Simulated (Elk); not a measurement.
# Magnetic state of Co3Sn2S2 from several starts

Does Co3Sn2S2 prefer parallel or opposed moments, or none?

Program: Elk 11.2.3 (patched build). Level of theory: PBE; all-electron APW+lo, Dirac cores, scalar-relativistic bands. Results are calculated unless marked as measured.

### Step 1. The structure

Symmetry: R-3m, No. 166, trigonal system. Conventional cell: a = 5.357 Å, b = 5.357 Å, c = 13.127 Å, α = 90.00°, β = 90.00°, γ = 120.00°. Nearest to Co lie 2 S at 2.17 Å. Sn has 6 Co at 2.68 Å and 2 S at 2.85 Å nearest. Nearest to Sn lie 6 Co at 2.68 Å and 6 S at 3.16 Å. Nearest to S lie 3 Co at 2.17 Å and 4 Sn at 2.85 to 3.16 Å. Farther neighbours and most contacts between anions are not listed.

### Step 2. Run 1 (ferro +++)

Parallel moments need no larger cell; this start tests for a ferromagnetic state only.

Moments are seeded by fields in the spheres (the last three columns under atoms), set against the wanted direction and reduced each loop.

File elk.in:

```
tasks
  0

xctype
  20

rgkmax
  7.0

nempty
  8

swidth
  0.001837

reducebf
  0.5

epsengy
  1e-05

maxscl
  100

lmaxi
  3

spinpol
  .true.

sppath
  './'

avec
  5.06199992140 2.92254701721 8.26906357614
  -5.06199992140 2.92254701721 8.26906357614
  0.00000000000 -5.84509403461 8.26906357614

atoms
  3
  'Co.in'
  3
  0.0000000000 0.0000000000 0.5000000000   0.000000 0.000000 -0.100000
  0.5000000000 0.0000000000 0.0000000000   0.000000 0.000000 -0.100000
  0.0000000000 0.5000000000 0.0000000000   0.000000 0.000000 -0.100000
  'Sn.in'
  2
  0.5000000000 0.5000000000 0.5000000000   0.000000 0.000000 0.000000
  0.0000000000 0.0000000000 0.0000000000   0.000000 0.000000 0.000000
  'S.in'
  2
  0.2830000000 0.2830000000 0.2830000000   0.000000 0.000000 0.000000
  0.7170000000 0.7170000000 0.7170000000   0.000000 0.000000 0.000000

ngridk
  8 8 8
```

The run is started by

```
> OMP_NUM_THREADS=4 elk
```

Numbers of over 12 decimals in the logs are rounded to 6 here.

Output:

```text
Warning(init1): few empty states an atom for a second variation :    8.000000000
 they are its basis, with spin, DFT+U, afieldc (12 by default), in Hartree-Fock and RDMFT; 30 and more for pressures
Warning(gndstate): core states of species 1 leak from the muffin-tin :   0.2039406400E-02
Warning(gndstate): core states of species 3 leak from the muffin-tin :   0.3942885842E-03

--- INFO.OUT ---
┌─────────────────────────┐
│ Elk code version 11.2.3 │
└─────────────────────────┘

All units are atomic (Hartree, Bohr, etc.)

┌─────────────────────────────────────────────────┐
│ Ground-state run starting from atomic densities │
└─────────────────────────────────────────────────┘

Lattice vectors :
   5.061999921       2.922547017       8.269063576
  -5.061999921       2.922547017       8.269063576
   0.000000000      -5.845094035       8.269063576

Reciprocal lattice vectors :
  0.6206228175      0.3583167508      0.2532808078
 -0.6206228175      0.3583167508      0.2532808078
 -0.6451998655E-17 -0.7166335015      0.2532808078

Unit cell volume      :    733.9918238
Brillouin zone volume :   0.3379468346

Muffin-tin inner radius fraction :   0.1000000000E-01

Nuclei treated as point charges

Species : 1 (Co)
 parameters loaded from : Co.in
 name : cobalt
 nuclear charge    :   -27.00000000
 electronic charge :    27.00000000
 atomic mass :    107428.6517
 muffin-tin radius :    2.116839788
 number of radial points in muffin-tin :    993
 inner part over the whole radius :   0.9898381547E-02
 number on inner part of muffin-tin    :    698
 approximate nuclear radius :   0.7243775530E-04
 number of mesh points to nuclear radius :    336
 atomic positions (lattice), magnetic fields (Cartesian) :
  1 :   0.50000000  0.50000000  0.00000000    0.00000000  0.00000000 -0.10000000
  2 :   0.00000000  0.50000000  0.50000000    0.00000000  0.00000000 -0.10000000
  3 :   0.50000000  0.00000000  0.50000000    0.00000000  0.00000000 -0.10000000

Species : 2 (Sn)
 parameters loaded from : Sn.in
 name : tin
 nuclear charge    :   -50.00000000
 electronic charge :    50.00000000
 atomic mass :    216395.0922
 muffin-tin radius :    2.600000000
 number of radial points in muffin-tin :   1193
 inner part over the whole radius :   0.9914297220E-02
 number on inner part of muffin-tin    :    850
 approximate nuclear radius :   0.8828114845E-04
 number of mesh points to nuclear radius :    428
 atomic positions (lattice), magnetic fields (Cartesian) :
  1 :   0.00000000  0.00000000  0.00000000    0.00000000  0.00000000  0.00000000
  2 :   0.50000000  0.50000000  0.50000000    0.00000000  0.00000000  0.00000000

Species : 3 (S)
 parameters loaded from : S.in
 name : sulphur
 nuclear charge    :   -16.00000000
 electronic charge :    16.00000000
 atomic mass :    58450.91931
 muffin-tin radius :    1.940436472
 number of radial points in muffin-tin :    793
 inner part over the whole radius :   0.9886335955E-02
 number on inner part of muffin-tin    :    552
 approximate nuclear radius :   0.6195814986E-04
 number of mesh points to nuclear radius :    253
 atomic positions (lattice), magnetic fields (Cartesian) :
  1 :  -0.21700000 -0.21700000 -0.21700000    0.00000000  0.00000000  0.00000000
  2 :   0.21700000  0.21700000  0.21700000    0.00000000  0.00000000  0.00000000

Total number of atoms per unit cell :    7
Total muffin-tin volume :    327.6529152
 ratio of muffin-tin to unit cell volume :   0.4463985900

Spin treatment :
 spin-polarised
 global magnetic field (Cartesian) :    0.000000000       0.000000000       0.000000000
 collinear magnetisation in z-direction

Number of Bravais lattice symmetries :   12
Number of crystal symmetries         :   12
Crystal has inversion symmetry
Real symmetric eigensolver will be used

k-point grid :      8     8     8
k-point offset :    0.000000000       0.000000000       0.000000000
k-point set is reduced with full crystal symmetry group
Total number of k-points :       65

Muffin-tin radius times maximum |G+k| :    7.000000000
 using average radius
Maximum |G+k| for APW functions       :    3.175345362
Maximum (1/2)|G+k|²                   :    5.041409085
Maximum |G| for potential and density :    12.00000000
Constant for pseudocharge density :    8
 order of it for each species :   15  15  15
 order of it for pair densities of each species (exact exchange by exxq0 0: 15) :    9  14   6
Radial integration step length :    1

G-vector grid sizes :     40    40    40
Number of G-vectors :    21559

Maximum angular momentum used for
 APW functions            :    8
 outer part of muffin-tin :    6
 inner part of muffin-tin :    3

Total nuclear charge    :   -213.0000000
Total core charge       :    116.0000000
Total valence charge    :    97.00000000
Total excess charge     :    0.000000000
Total electronic charge :    213.0000000

Effective Wigner radius, rₛ :   0.9370030470

Number of empty states         :     56
Total number of valence states :    210
Total number of core states    :    116

Third-order local-orbitals added for an l without core states : T
Total number of local-orbitals :    110

Exchange-correlation functional :     20     0     0
 Perdew-Burke-Ernzerhof, Phys. Rev. Lett. 77, 3865 (1996)
 gradient requirement :    1
 generalised gradient approximation (GGA)

Smearing type :    3
 Fermi-Dirac
Smearing width :   0.1837000000E-02
Effective electronic temperature (K) :    580.0787206

Mixing type :    3
 Broyden mixing, J. Phys. A: Math. Gen. 17, L317 (1984)

Kohn-Sham potential initialised from atomic data

┌──────────────────────────────┐
│ Self-consistent loop started │
└──────────────────────────────┘

┌─────────────────┐
│ Loop number : 1 │
└─────────────────┘

Energies :
 Fermi                       :     0.163778
 sum of occupied eigenvalues :     -10329.359033740
 electron kinetic            :      18065.568876835
 core electron kinetic       :      17149.395044987
 Coulomb                     :     -34840.848773584
 Coulomb potential           :     -27611.971534569
 nuclear-nuclear             :     -2115.6834722652
 electron-nuclear            :     -37894.620959583
 Hartree                     :      5169.4556582639
 Madelung                    :     -21034.863006300
 xc potential                :     -782.78556773338
 xc effective B-field        :    -0.67251975017152E-01
 external B-field            :      0.000000
 exchange                    :     -552.47444829626
 correlation                 :     -10.576330219385
 electron entropic           :    -0.13749907184782E-02
 total energy                :     -17338.332050255
 (external B-field energy excluded from total)

Density of states at Fermi energy :    123.0686192
[...]
xc effective B-field        :    -0.70267324782934E-01
 external B-field            :      0.000000
 exchange                    :     -552.32509480295
 correlation                 :     -10.575099002952
 electron entropic           :    -0.14908496385297E-02
 total energy                :     -17333.519693349
 (external B-field energy excluded from total)

Density of states at Fermi energy :    133.0229086
 (states/Hartree/unit cell)

Estimated indirect band gap :   0.2620004111E-03
 from k-point 2 to k-point 56
Estimated direct band gap   :   0.1829788944E-02
 at k-point 64

Charges :
 core                        :    116.0000000
 valence                     :    97.00000000
 interstitial                :    11.40170044
 muffin-tins (core leakage)
  species : 1 (Co)
   atom 1                    :    26.33260908     (  0.2037295446E-02)
   atom 2                    :    26.33260908     (  0.2037295446E-02)
   atom 3                    :    26.33260908     (  0.2037295446E-02)
  species : 2 (Sn)
   atom 1                    :    47.73613859     (  0.6959129190E-04)
   atom 2                    :    47.67453826     (  0.6943570054E-04)
  species : 3 (S)
   atom 1                    :    13.59489773     (  0.3998070594E-03)
   atom 2                    :    13.59489773     (  0.3998070594E-03)
 total in muffin-tins        :    201.5982996
 total calculated charge     :    212.9915992
 total charge                :    213.0000000
 error                       :   0.8400760724E-02

Moments :
 interstitial                :  -0.3614361580
 muffin-tins
  species : 1 (Co)
   atom 1                    :   0.9786321703
   atom 2                    :   0.9786321703
   atom 3                    :   0.9786321703
  species : 2 (Sn)
   atom 1                    :  -0.7106898740E-01
   atom 2                    :  -0.8009463828E-01
  species : 3 (S)
   atom 1                    :  -0.2636521611E-01
   atom 2                    :  -0.2636521611E-01
 total in muffin-tins        :    2.732002453
 total moment                :    2.370566295

RMS change in Kohn-Sham potential (target) :    3.966876110     (  0.1000000000E-05)
Absolute change in total energy (target)   :    4.812356907     (  0.1000000000E-04)

[... loops 3 to 20 left out ...]

┌──────────────────┐
│ Loop number : 21 │
└──────────────────┘

Energies :
 Fermi                       :     0.328043
 sum of occupied eigenvalues :     -10304.485365734
 electron kinetic            :      18054.383931974
 core electron kinetic       :      17148.865815242
 Coulomb                     :     -34830.075425996
 Coulomb potential           :     -27628.045782282
 nuclear-nuclear             :     -2115.6834722652
 electron-nuclear            :     -37856.193714262
 Hartree                     :      5141.8017605312
 Madelung                    :     -21016.052534855
 xc potential                :     -730.81244692115
 xc effective B-field        :    -0.11068530016696E-01
 external B-field            :      0.000000
 exchange                    :     -550.77874556471
 correlation                 :     -10.567145125710
 electron entropic           :    -0.89810643210233E-03
 total energy                :     -17337.038282818
 (external B-field energy excluded from total)

Density of states at Fermi energy :    76.20793537
 (states/Hartree/unit cell)

Estimated indirect band gap :   0.6028468242E-03
 from k-point 27 to k-point 2
Estimated direct band gap   :   0.3227211165E-02
 at k-point 51

Charges :
 core                        :    116.0000000
 valence                     :    97.00000000
 interstitial                :    12.19299393
 muffin-tins (core leakage)
  species : 1 (Co)
   atom 1                    :    25.65932690     (  0.2039406403E-02)
   atom 2                    :    25.65932690     (  0.2039406403E-02)
   atom 3                    :    25.65932690     (  0.2039406403E-02)
  species : 2 (Sn)
   atom 1                    :    48.18774693     (  0.6627854439E-04)
   atom 2                    :    48.15567596     (  0.6604661585E-04)
  species : 3 (S)
   atom 1                    :    13.74280123     (  0.3942885904E-03)
   atom 2                    :    13.74280123     (  0.3942885904E-03)
 total in muffin-tins        :    200.8070061
 total calculated charge     :    212.9917660
 total charge                :    213.0000000
 error                       :   0.8234040548E-02

Moments :
 interstitial                :  -0.4475334410E-01
 muffin-tins
  species : 1 (Co)
   atom 1                    :   0.3391454900
   atom 2                    :   0.3391454900
   atom 3                    :   0.3391454900
  species : 2 (Sn)
   atom 1                    :  -0.1165639616E-01
   atom 2                    :  -0.1759918581E-01
  species : 3 (S)
   atom 1                    :   0.7927789550E-02
   atom 2                    :   0.7927789550E-02
 total in muffin-tins        :    1.004036467
 total moment                :   0.9592831231

RMS change in Kohn-Sham potential (target) :   0.4641705422E-07 (  0.1000000000E-05)
Absolute change in total energy (target)   :   0.2866607247E-05 (  0.1000000000E-04)

Convergence targets achieved

┌──────────────────┐
│ Loop number : 22 │
└──────────────────┘

Energies :
 Fermi                       :     0.328043
 sum of occupied eigenvalues :     -10304.485365879
 electron kinetic            :      18054.383931576
 core electron kinetic       :      17148.865815148
 Coulomb                     :     -34830.075424267
 Coulomb potential           :     -27628.045781789
 nuclear-nuclear             :     -2115.6834722652
 electron-nuclear            :     -37856.193711288
 Hartree                     :      5141.8017592859
 Madelung                    :     -21016.052533373
 xc potential                :     -730.81244727182
 xc effective B-field        :    -0.11068434327111E-01
 external B-field            :      0.000000
 exchange                    :     -550.77874545443
 correlation                 :     -10.567145128434
 electron entropic           :    -0.89811325771010E-03
 total energy                :     -17337.038281387
 (external B-field energy excluded from total)

Density of states at Fermi energy :    76.20851869
 (states/Hartree/unit cell)

Estimated indirect band gap :   0.6028301583E-03
 from k-point 27 to k-point 2
Estimated direct band gap   :   0.3227196474E-02
 at k-point 51

Charges :
 core                        :    116.0000000
 valence                     :    97.00000000
 interstitial                :    12.19299389
 muffin-tins (core leakage)
  species : 1 (Co)
   atom 1                    :    25.65932687     (  0.2039406400E-02)
   atom 2                    :    25.65932687     (  0.2039406400E-02)
   atom 3                    :    25.65932687     (  0.2039406400E-02)
  species : 2 (Sn)
   atom 1                    :    48.18774697     (  0.6627854463E-04)
   atom 2                    :    48.15567599     (  0.6604661555E-04)
  species : 3 (S)
   atom 1                    :    13.74280126     (  0.3942885842E-03)
   atom 2                    :    13.74280126     (  0.3942885842E-03)
 total in muffin-tins        :    200.8070061
 total calculated charge     :    212.9917660
 total charge                :    213.0000000
 error                       :   0.8234040476E-02

Moments :
 interstitial                :  -0.4475229230E-01
 muffin-tins
  species : 1 (Co)
   atom 1                    :   0.3391441051
   atom 2                    :   0.3391441051
   atom 3                    :   0.3391441051
  species : 2 (Sn)
   atom 1                    :  -0.1165609704E-01
   atom 2                    :  -0.1759881147E-01
  species : 3 (S)
   atom 1                    :   0.7927929641E-02
   atom 2                    :   0.7927929641E-02
 total in muffin-tins        :    1.004033266
 total moment                :   0.9592809738

┌──────────────────────────────┐
│ Self-consistent loop stopped │
└──────────────────────────────┘

Warning : core states of species 1 leak from the muffin-tin :   0.2039406400E-02

Warning : core states of species 3 leak from the muffin-tin :   0.3942885842E-03

Wrote STATE.OUT
```

Wall time 14 min (4 threads of Arm Neoverse V2, shared host); peak memory 0.72 GiB; 54 min of CPU time.

Spin moment in the muffin-tin sphere by atom:

| atom | spin moment in the muffin-tin sphere (μB) |
| --- | --- |
| Co1 | 0.339 |
| Co2 | 0.339 |
| Co3 | 0.339 |
| Sn4 | -0.012 |
| Sn5 | -0.018 |
| S6 | 0.008 |
| S7 | 0.008 |

Numbers from this step:

- density of states at the Fermi level: 2.801 states/eV/cell
- moment between the spheres: -0.04475 μB
- magnetization: 0.9593 μB
- final state: ferromagnetic

After 22 cycles the largest moment stands at 0.339 μB.

(Continued in part 2 of 2.)

[Logs and program files are shortened in this print: banners, set-up blocks, solver, clock and traceback lines can be left out without a mark of their own.]

[Logs are printed without paths, hosts, clocks, repeated set-up lines and the standing remarks that a program may print on its own settings, such as how far it seeks lower states.]

[Hosts, paths, dates, database ids (printed as entryN), source tags and the programs' standing remarks are cut or masked in the printed files.]

[Where a cell is said to come from a database of computed structures, the database is the Materials Project.]
